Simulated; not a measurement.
# P2Ir (P2_1/c): converging the G0W0 gap

Wanted: a G0W0 gap for P2Ir (P2_1/c) that is converged in bands and cutoff, or an estimate of the limit.

Main program and level: unnamed code; G0W0 on LDA, plane waves, PAW.

**1. The structure**

The structure is monoclinic, space group P2_1/c (No. 14). The conventional cell has a = 5.772 Å, b = 5.807 Å, c = 5.872 Å, α = 90.00°, β = 111.25°, γ = 90.00°. P has 1 P at 2.22 Å and 3 Ir at 2.41 to 2.42 Å nearest. Nearest to P lie 1 P at 2.22 Å and 3 Ir at 2.33 to 2.35 Å. Nearest to Ir lie 6 P at 2.33 to 2.42 Å. Farther neighbours are not listed.

The cell and positions are those that the Materials Project relaxed with its own functionals (PBE, PBE+U or r2SCAN), kept fixed. Spin-orbit coupling is left out unless a step names it. The default PAW set here is soft_2. Its files were made with PBE.

**2. 138 empty bands, screening to 48 eV**

G0W0 replaces the xc potential by the self-energy, built once from these orbitals. Only a window of levels is corrected, while the sums run over the empty bands that the input names.

File input.yaml:

```yaml
crystal:
  lattice:
    - [5.7723350975, 0.0, 0.0]
    - [0.0, 5.80673151, 0.0]
    - [-2.1284997265, 0.0, 5.4731408836]
  atoms:
    - { symbol: P, position: [0.1580067, 0.88188186, 0.87028772] }
    - { symbol: P, position: [0.8419933, 0.38188186, 0.62971228] }
    - { symbol: P, position: [0.8419933, 0.11811814, 0.12971228] }
    - { symbol: P, position: [0.1580067, 0.61811814, 0.37028772] }
    - { symbol: P, position: [0.33432299, 0.37720527, 0.18854639] }
    - { symbol: P, position: [0.66567701, 0.87720527, 0.31145361] }
    - { symbol: P, position: [0.66567701, 0.62279473, 0.81145361] }
    - { symbol: P, position: [0.33432299, 0.12279473, 0.68854639] }
    - { symbol: Ir, position: [0.27186641, 0.49883041, 0.79157869] }
    - { symbol: Ir, position: [0.72813359, 0.99883041, 0.70842131] }
    - { symbol: Ir, position: [0.72813359, 0.50116959, 0.20842131] }
    - { symbol: Ir, position: [0.27186641, 0.00116959, 0.29157869] }
kpoints:
  mp_grid: { grid: [4, 2, 4] }
hamiltonian:
  xc: lda
scf:
  occupations: { method: fixed }
gw:
  n_empty_bands: 138
  ecut_chi: 48
  qp_bands: [v4, c4]
  qp_kpoints: band_edges
  screening: { model: contour_deformation }
```

On the command line:

```console
$ dft run input.yaml --threads 24 --pin off --max-ram 82944MiB --backend cuda --events-out ev --progress --plain --runs-dir out --devices 1 --max-vram 78GiB
```

Numbers of over 12 decimals in the logs are rounded to 6 here.

Log:

```text
GPUs: using 1 of 1 available (devices: 1).
Engine: dft, aarch64-unknown-linux-gnu
Pseudopotentials: kind: paw
Pseudopotential: P, paw, valence charge 5, recommended cutoff 420 eV (normal), P.paw
Pseudopotential: Ir, paw, valence charge 17, recommended cutoff 420 eV (normal), Ir.paw
Functional definition: SPW92
  exchange = slater_x
  correlation = pw_c
[...]
Crystal: 12 atoms, lattice volume = 183.451 Å³
Basis set: ecut = 420 eV, 3599 PW (Γ)
Bands: 66, of which v1, the nominal top of the filled ones, is band 54 counted from 1 (53 counted from 0)
Symmetry: 4 space group operations
Space group: P21/c (ITA 14), of the structure as read, at distance tolerance 5.7e-5 Å
k-points: 20 of 32
Non-local potential: P, projectors of the file, l = 0: 2, l = 1: 2, l = 2: 2
Non-local potential: Ir, projectors of the file, l = 0: 3, l = 1: 2, l = 2: 2, l = 3: 1
PAW form: soft (Blöchl's): semilocal exchange-correlation on the pseudo side does not see the compensation charge
PAW frozen core: P, regenerated for the run's functional, and the local potential with it (the file was generated under x = pbe(κ = 0.804, μ = 0.219515), c = pbe(β = 0.066725))
PAW frozen core: Ir, regenerated for the run's functional, and the local potential with it (the file was generated under x = pbe(κ = 0.804, μ = 0.219515), c = pbe(β = 0.066725))
PAW one-centre angular grid: P, 110 points (default); XC on 64 Gauss nodes
PAW one-centre angular grid: Ir, 590 points (default); XC on 64 Gauss nodes
Initial density: superposition of atomic densities (neutral atoms: chi_scale 0, normalization atom), corrected by the library's trained network
Initial wavefunctions: pseudopotential atomic-orbital guess
[...]
Functional: x = slater, c = lda
SCF iter   1: F=—  HF=-52470.939616 eV  |F-HF|=—  |Δ(HF+E_count)|=         —  Δρ=6.87e-3  dr2=5.31e-2  ethr=1.77e-3  ⟨swp⟩=5.0  Hψ=4633  notcnv=0  defer=195
preconditioner: auto → Resta (q_TF=auto, 2.498 Å⁻¹)  ε∞=9.2  [insulator: Δε(μ)=0.625 eV  Ē_g=8.341 eV  n_scr=52 (ndim 8)  ℏωp=23.9 eV  f_vac=0.000  ε∞_Penn≈9.2]
SCF iter   2: F=—  HF=-52470.928157 eV  |F-HF|=—  |Δ(HF+E_count)|=   1.15e-2  Δρ=3.83e-3  dr2=1.55e-2  ethr=4.92e-5  ⟨swp⟩=2.2  Hψ=1910  notcnv=0  defer=200
SCF iter   3: F=—  HF=-52470.924233 eV  |F-HF|=—  |Δ(HF+E_count)|=   3.92e-3  Δρ=6.53e-4  dr2=1.21e-3  ethr=1.43e-5  ⟨swp⟩=2.0  Hψ=1994  notcnv=0  defer=200
SCF iter   4: F=—  HF=-52470.924022 eV  |F-HF|=—  |Δ(HF+E_count)|=   2.11e-4  Δρ=2.35e-4  dr2=8.01e-5  ethr=1.12e-6  ⟨swp⟩=2.0  Hψ=1766  notcnv=0  defer=200
SCF iter   5: F=—  HF=-52470.924009 eV  |F-HF|=—  |Δ(HF+E_count)|=   1.27e-5  Δρ=5.87e-5  dr2=5.40e-6  ethr=7.42e-8  ⟨swp⟩=2.3  Hψ=1857  notcnv=0  defer=169
SCF iter   6: F=—  HF=-52470.924009 eV  |F-HF|=—  |Δ(HF+E_count)|=   4.28e-7  Δρ=1.52e-5  dr2=3.85e-7  ethr=5.00e-9  ⟨swp⟩=2.6  Hψ=1892  notcnv=0  defer=169
SCF iter   7: F=-52470.924009 eV  HF=-52470.924009 eV  |F-HF|=6.21e-9  |Δ(HF+E_count)|=   2.05e-8  Δρ=3.04e-6  dr2=1.97e-8  ethr=9.26e-11  ⟨swp⟩=12.1  Hψ=5595  notcnv=0
SCF 1 converged in 7 iterations: F = -52470.924009 eV  dr2 = 1.97e-8
  greatest PAW one-centre occupation: 1.000 electrons in one spin orbital (limit 2), on the Ir atom at site 11 (counted from 0), in its partial waves of l = 0
[...]
NSCF: frozen V_eff on 20 k-points
the band table was solved once the SCF had ended and its energy, with any forces and stress, was formed, with the checks that follow a solve (5140 applications of the Hamiltonian). They found nothing against the state; the energy, forces and stress were not computed again (output.eigenvalues in the input reference)
[...]
NSCF: frozen V_eff on 20 k-points
G₀W₀ screening: q 1/20
[... further progress lines ...]
[...]
NSCF: frozen V_eff on 1 k-points
[...]
NSCF: frozen V_eff on 1 k-points
SCF converged after 7 iterations
Free energy (F): -52470.924009 eV
Harris-Foulkes:  -52470.924009 eV  (|F-HF|=6.21e-9)
Internal energy: -52470.924009 eV  (E = F + TS)
E sigma→0 (E₀):  -52470.924009 eV
Fermi energy:    13.767467 eV
--- Per-component energies (eV) ---
  E_band       = -823.364068
  E_kinetic    = 3073.823245
  E_local      = -8178.312133  (includes V_loc(G=0)·N_el)
  E_nonlocal   = 591.533913
[...]
9    58     16.2432   -15.8729    -3.3593   -20.3353  0.7784    17.3668    17.3462  root
    12    51     13.1733   -20.0016     2.3085   -18.2425  0.7789    13.7195    13.7227  root
    12    52     13.1733   -20.0016     2.3085   -18.2425  0.7789    13.7195    13.7227  root
    12    53     13.5655   -19.0569     1.9219   -17.7000  0.7857    14.1279    14.1306  root
    12    54     13.5655   -19.0569     1.9219   -17.7000  0.7857    14.1279    14.1306  root
    12    55     15.2709   -15.9529    -2.7866   -19.7657  0.7783    16.3136    16.2972  root
    12    56     15.2709   -15.9529    -2.7866   -19.7657  0.7783    16.3136    16.2972  root
    12    57     15.6483   -17.3103    -3.0767   -21.5378  0.7780    16.8204    16.7991  root
    12    58     15.6483   -17.3103    -3.0767   -21.5378  0.7780    16.8204    16.7991  root
    14    51     12.1340   -23.8220     3.3574   -21.0417  0.7597    12.7062    12.7111  root
    14    52     12.2082   -19.1046     2.5245   -17.0141  0.7675    12.6394    12.6421  root
    14    53     13.4672   -20.1510     2.0640   -18.6977  0.7838    14.0748    14.0779  root
    14    54     13.6926   -19.9259     2.0729   -18.4579  0.7846    14.2944    14.2974  root
    14    55     15.2305   -18.7586    -2.4585   -22.2986  0.7721    16.3323    16.3121  root
    14    56     15.5340   -15.5471    -3.2271   -19.8628  0.7809    16.6413    16.6226  root
    14    57     15.8620   -13.9938    -3.4225   -18.4104  0.7780    16.8720    16.8561  root
    14    58     16.0218   -16.5901    -3.0191   -20.6916  0.7687    17.1220    17.1040  root
    15    51     12.5020   -22.1095     2.8659   -19.8047  0.7689    13.0589    13.0631  root
    15    52     13.0247   -17.3158     1.8334   -15.9543  0.7823    13.4944    13.4966  root
    15    53     13.0700   -20.4139     2.2414   -18.7576  0.7793    13.6517    13.6551  root
    15    54     13.3479   -21.3566     2.3757   -19.6103  0.7789    13.9735    13.9773  root
    15    55     15.2071   -17.0030    -2.7513   -20.8134  0.7772    16.2839    16.2662  root
    15    56     15.4480   -14.6629    -3.2518   -18.9558  0.7842    16.5047    16.4890  root
    15    57     16.1740   -13.9545    -3.4885   -18.4484  0.7735    17.1953    17.1794  root
[...]
19    51     12.9935   -18.6051     2.2446   -16.8338  0.7786    13.4643    13.4669  root
    19    52     12.9935   -18.6051     2.2446   -16.8338  0.7786    13.4643    13.4669  root
    19    53     13.7675   -17.0863     1.4751   -16.1549  0.7906    14.3090    14.3111  root
    19    54     13.7675   -17.0863     1.4751   -16.1549  0.7906    14.3090    14.3111  root
    19    55     15.3787   -18.4357    -2.8698   -22.5189  0.7822    16.6140    16.5923  root
    19    56     15.3787   -18.4357    -2.8698   -22.5189  0.7822    16.6140    16.5923  root
    19    57     16.1470   -14.1272    -3.3580   -18.4672  0.7660    17.1468    17.1290  root
    19    58     16.1470   -14.1272    -3.3580   -18.4672  0.7660    17.1468    17.1290  root
```

Elapsed: 5.6 s, on 1 × NVIDIA GB200 (shared by 2 runs) with 24 threads of Arm Neoverse V2, shared host; peak memory 1.6 GiB.

In the SCF lines HF is the Harris–Foulkes energy and dr2 the Hartree energy of the density residual, in eV; the loop may stop once dr2 is under the threshold and the program's other checks hold. Hψ counts applications of the Hamiltonian.

Numbers from this step:

- bands summed: 192
- RPA ε∞ on this mesh (eigenvalues): 16.13, 17.92, 19.32
- plane waves in the screening matrix: 141
- q-points in the mesh: 32
- G0W0 gap on the mesh: 1.100 eV
- k of the valence top: -0.5, -0.5, -0.5
- k of the conduction bottom: 0, 0, 0
- starting gap on the mesh: 0.6132 eV
- Z at the valence top: 0.7906
- Z at the conduction bottom: 0.7767
- least direct G0W0 gap on the computed points: 1.996 eV

The gap on the mesh goes from 0.61 eV to 1.10 eV, a correction of +0.49 eV. Between the two edge states, bare exchange in place of the xc potential would open the gap by 4.20 eV, and correlation takes back 3.72 eV.

**3. 391 empty bands, screening to 96 eV**

Another rung: the empty bands reach about as high as the screening cutoff, so the two stay in balance.

input.yaml: that of step 2 with these lines changed.

```diff
@@ -25,4 +25,4 @@
 gw:
-  n_empty_bands: 138
-  ecut_chi: 48
+  n_empty_bands: 391
+  ecut_chi: 96
   qp_bands: [v4, c4]
```

Log:

```text
GPUs: using 1 of 1 available (devices: 1).
[...]
Crystal: 12 atoms, lattice volume = 183.451 Å³
Basis set: ecut = 420 eV, 3599 PW (Γ)
Bands: 66, of which v1, the nominal top of the filled ones, is band 54 counted from 1 (53 counted from 0)
Symmetry: 4 space group operations
[...]
k-points: 20 of 32
[...]
SCF iter   1: F=—  HF=-52470.939616 eV  |F-HF|=—  |Δ(HF+E_count)|=         —  Δρ=6.87e-3  dr2=5.31e-2  ethr=1.77e-3  ⟨swp⟩=5.0  Hψ=4633  notcnv=0  defer=195
[...]
SCF iter   7: F=-52470.924009 eV  HF=-52470.924009 eV  |F-HF|=6.21e-9  |Δ(HF+E_count)|=   2.05e-8  Δρ=3.04e-6  dr2=1.97e-8  ethr=9.26e-11  ⟨swp⟩=12.1  Hψ=5595  notcnv=0
SCF 1 converged in 7 iterations: F = -52470.924009 eV  dr2 = 1.97e-8
[...]
NSCF: frozen V_eff on 20 k-points
[...]
G₀W₀ screening: q 1/20
[... further progress lines ...]
[...]
SCF converged after 7 iterations
Free energy (F): -52470.924009 eV
[...]
Internal energy: -52470.924009 eV  (E = F + TS)
E sigma→0 (E₀):  -52470.924009 eV
Fermi energy:    13.767467 eV
[...]
9    58     16.2432   -15.8729    -3.8250   -20.3353  0.7706    16.8867    16.8806  root
    12    51     13.1733   -20.0016     1.8371   -18.2425  0.7722    13.2513    13.2514  root
    12    52     13.1733   -20.0016     1.8371   -18.2425  0.7722    13.2513    13.2514  root
    12    53     13.5655   -19.0569     1.4373   -17.7000  0.7790    13.6459    13.6460  root
    12    54     13.5655   -19.0569     1.4373   -17.7000  0.7790    13.6459    13.6460  root
    12    55     15.2709   -15.9529    -3.2529   -19.7657  0.7699    15.8353    15.8309  root
    12    56     15.2709   -15.9529    -3.2529   -19.7657  0.7699    15.8353    15.8309  root
    12    57     15.6483   -17.3103    -3.5469   -21.5378  0.7693    16.3351    16.3289  root
[...]
19    55     15.3787   -18.4357    -3.3570   -22.5189  0.7738    16.1116    16.1050  root
    19    56     15.3787   -18.4357    -3.3570   -22.5189  0.7738    16.1116    16.1050  root
    19    57     16.1470   -14.1272    -3.8273   -18.4672  0.7578    16.6649    16.6597  root
    19    58     16.1470   -14.1272    -3.8273   -18.4672  0.7578    16.6649    16.6597  root
```

The job ended after 11 s (1 × NVIDIA GB200 (shared by 2 runs) with 24 threads; peak memory 2.4 GiB; 43 s of CPU time).

This step gave:

```
bands summed                                 : 445
RPA ε∞ on this mesh (eigenvalues)            : 15.87, 17.57, 18.90
plane waves in the screening matrix          : 399
q-points in the mesh                         : 32
G0W0 gap on the mesh                         : 1.139 eV
k of the valence top                         : -0.5, -0.5, -0.5
k of the conduction bottom                   : 0, 0, 0
starting gap on the mesh                     : 0.6132 eV
Z at the valence top                         : 0.7840
Z at the conduction bottom                   : 0.7683
least direct G0W0 gap on the computed points : 2.016 eV
```

Against the run with 4×2×4 mesh, 138 empty bands, screening to 48 eV, the gap moves by +0.04 eV.

**4. 843 empty bands, screening to 160 eV**

input.yaml: that of step 3 with these lines changed.

```diff
@@ -25,4 +25,4 @@
 gw:
-  n_empty_bands: 391
-  ecut_chi: 96
+  n_empty_bands: 843
+  ecut_chi: 160.0
   qp_bands: [v4, c4]
```

Log:

```text
GPUs: using 1 of 1 available (devices: 1).
[...]
Crystal: 12 atoms, lattice volume = 183.451 Å³
Basis set: ecut = 420 eV, 3599 PW (Γ)
Bands: 66, of which v1, the nominal top of the filled ones, is band 54 counted from 1 (53 counted from 0)
Symmetry: 4 space group operations
[...]
k-points: 20 of 32
[...]
12    57     15.6483   -17.3103    -3.7831   -21.5378  0.7665    16.0953    16.0927  root
[...]
19    55     15.3787   -18.4357    -3.6058   -22.5189  0.7710    15.8586    15.8562  root
    19    56     15.3787   -18.4357    -3.6058   -22.5189  0.7710    15.8586    15.8562  root
    19    57     16.1470   -14.1272    -4.0522   -18.4672  0.7551    16.4365    16.4348  root
    19    58     16.1470   -14.1272    -4.0522   -18.4672  0.7551    16.4365    16.4348  root
[key lines of the parts left out:]
SCF converged after 7 iterations
Free energy (F): -52470.924009 eV
Fermi energy:    13.767467 eV
```

Run time: 42 s. Hardware: 1 × NVIDIA GB200 (shared by 2 runs) with 24 threads; peak memory 4.7 GiB.

Numbers from this step:

```yaml
bands_summed: 897
rpa_eps_infinity_on_this_mesh_eigenvalues: 15.78, 17.46, 18.80
plane_waves_in_the_screening_matrix: 843
g0w0_gap_on_the_mesh: 1.152 eV
k_of_the_valence_top: -0.5, -0.5, -0.5
k_of_the_conduction_bottom: 0, 0, 0
starting_gap_on_the_mesh: 0.6132 eV
least_direct_g0w0_gap_on_the_computed_points: 2.017 eV
```

Against the run with 4×2×4 mesh, 391 empty bands, screening to 96 eV, the gap moves by +0.013 eV.

**5. Changing the k mesh: 2×2×2 mesh, 391 empty bands, screening to 96 eV**

A second mesh at equal bands and cutoff isolates the sampling error. Bands and cutoff differ from the step before, so it is read against an earlier run that matches them.

input.yaml: that of step 4 with these lines changed.

```diff
@@ -19,3 +19,3 @@
 kpoints:
-  mp_grid: { grid: [4, 2, 4] }
+  mp_grid: { grid: [2, 2, 2] }
 hamiltonian:
@@ -25,4 +25,4 @@
 gw:
-  n_empty_bands: 843
-  ecut_chi: 160.0
+  n_empty_bands: 391
+  ecut_chi: 96
   qp_bands: [v4, c4]
```

Log:

```text
GPUs: using 1 of 1 available (devices: 1).
[...]
Crystal: 12 atoms, lattice volume = 183.451 Å³
Basis set: ecut = 420 eV, 3599 PW (Γ)
Bands: 66, of which v1, the nominal top of the filled ones, is band 54 counted from 1 (53 counted from 0)
Symmetry: 4 space group operations
[...]
k-points: 8
[...]
1    57     15.8214   -15.4764    -3.9020   -19.9888  0.7678    16.4374    16.4317  root
[...]
7    55     15.3657   -18.1329    -3.6610   -22.5176  0.7697    16.0969    16.0893  root
     7    56     15.3657   -18.1329    -3.6610   -22.5176  0.7697    16.0969    16.0893  root
     7    57     16.1458   -14.0198    -3.9392   -18.4635  0.7569    16.6547    16.6504  root
     7    58     16.1458   -14.0198    -3.9392   -18.4635  0.7569    16.6547    16.6504  root
[key lines of the parts left out:]
SCF converged after 7 iterations
Free energy (F): -52470.723898 eV
Fermi energy:    13.772923 eV
```

Wall time 2.8 s (1 × NVIDIA GB200 (shared by 2 runs) with 24 threads); peak memory 1.7 GiB; 10 s of CPU time.

Numbers from this step:

```
bands summed                                 : 445
RPA ε∞ on this mesh (eigenvalues)            : 17.62, 19.47, 21.59
plane waves in the screening matrix          : 399
G0W0 gap on the mesh                         : 1.130 eV
k of the valence top                         : -0.5, -0.5, -0.5
k of the conduction bottom                   : 0, 0, 0
starting gap on the mesh                     : 0.6036 eV
least direct G0W0 gap on the computed points : 1.999 eV
```

Against the run with 4×2×4 mesh, 391 empty bands, screening to 96 eV, the gap moves by −0.009 eV.

(Part 1 of 2 ends here.)

[Paths, hosts, dates, memory and timing lines, banners, echoed tables and standing remarks are left out of the program output.]

[Logs are printed without paths, hosts, clocks, repeated set-up lines and the standing remarks that a program may print on its own settings, such as how far it seeks lower states.]

[Runs of the session that timed out or met a known fault of the program may be left out.]

[Cells called generated may have been cut or substituted from an entry of the Crystallography Open Database or the Materials Project.]

[Hosts, paths, dates, database ids (printed as entryN), source tags and the programs' standing remarks are cut or masked in the printed files.]
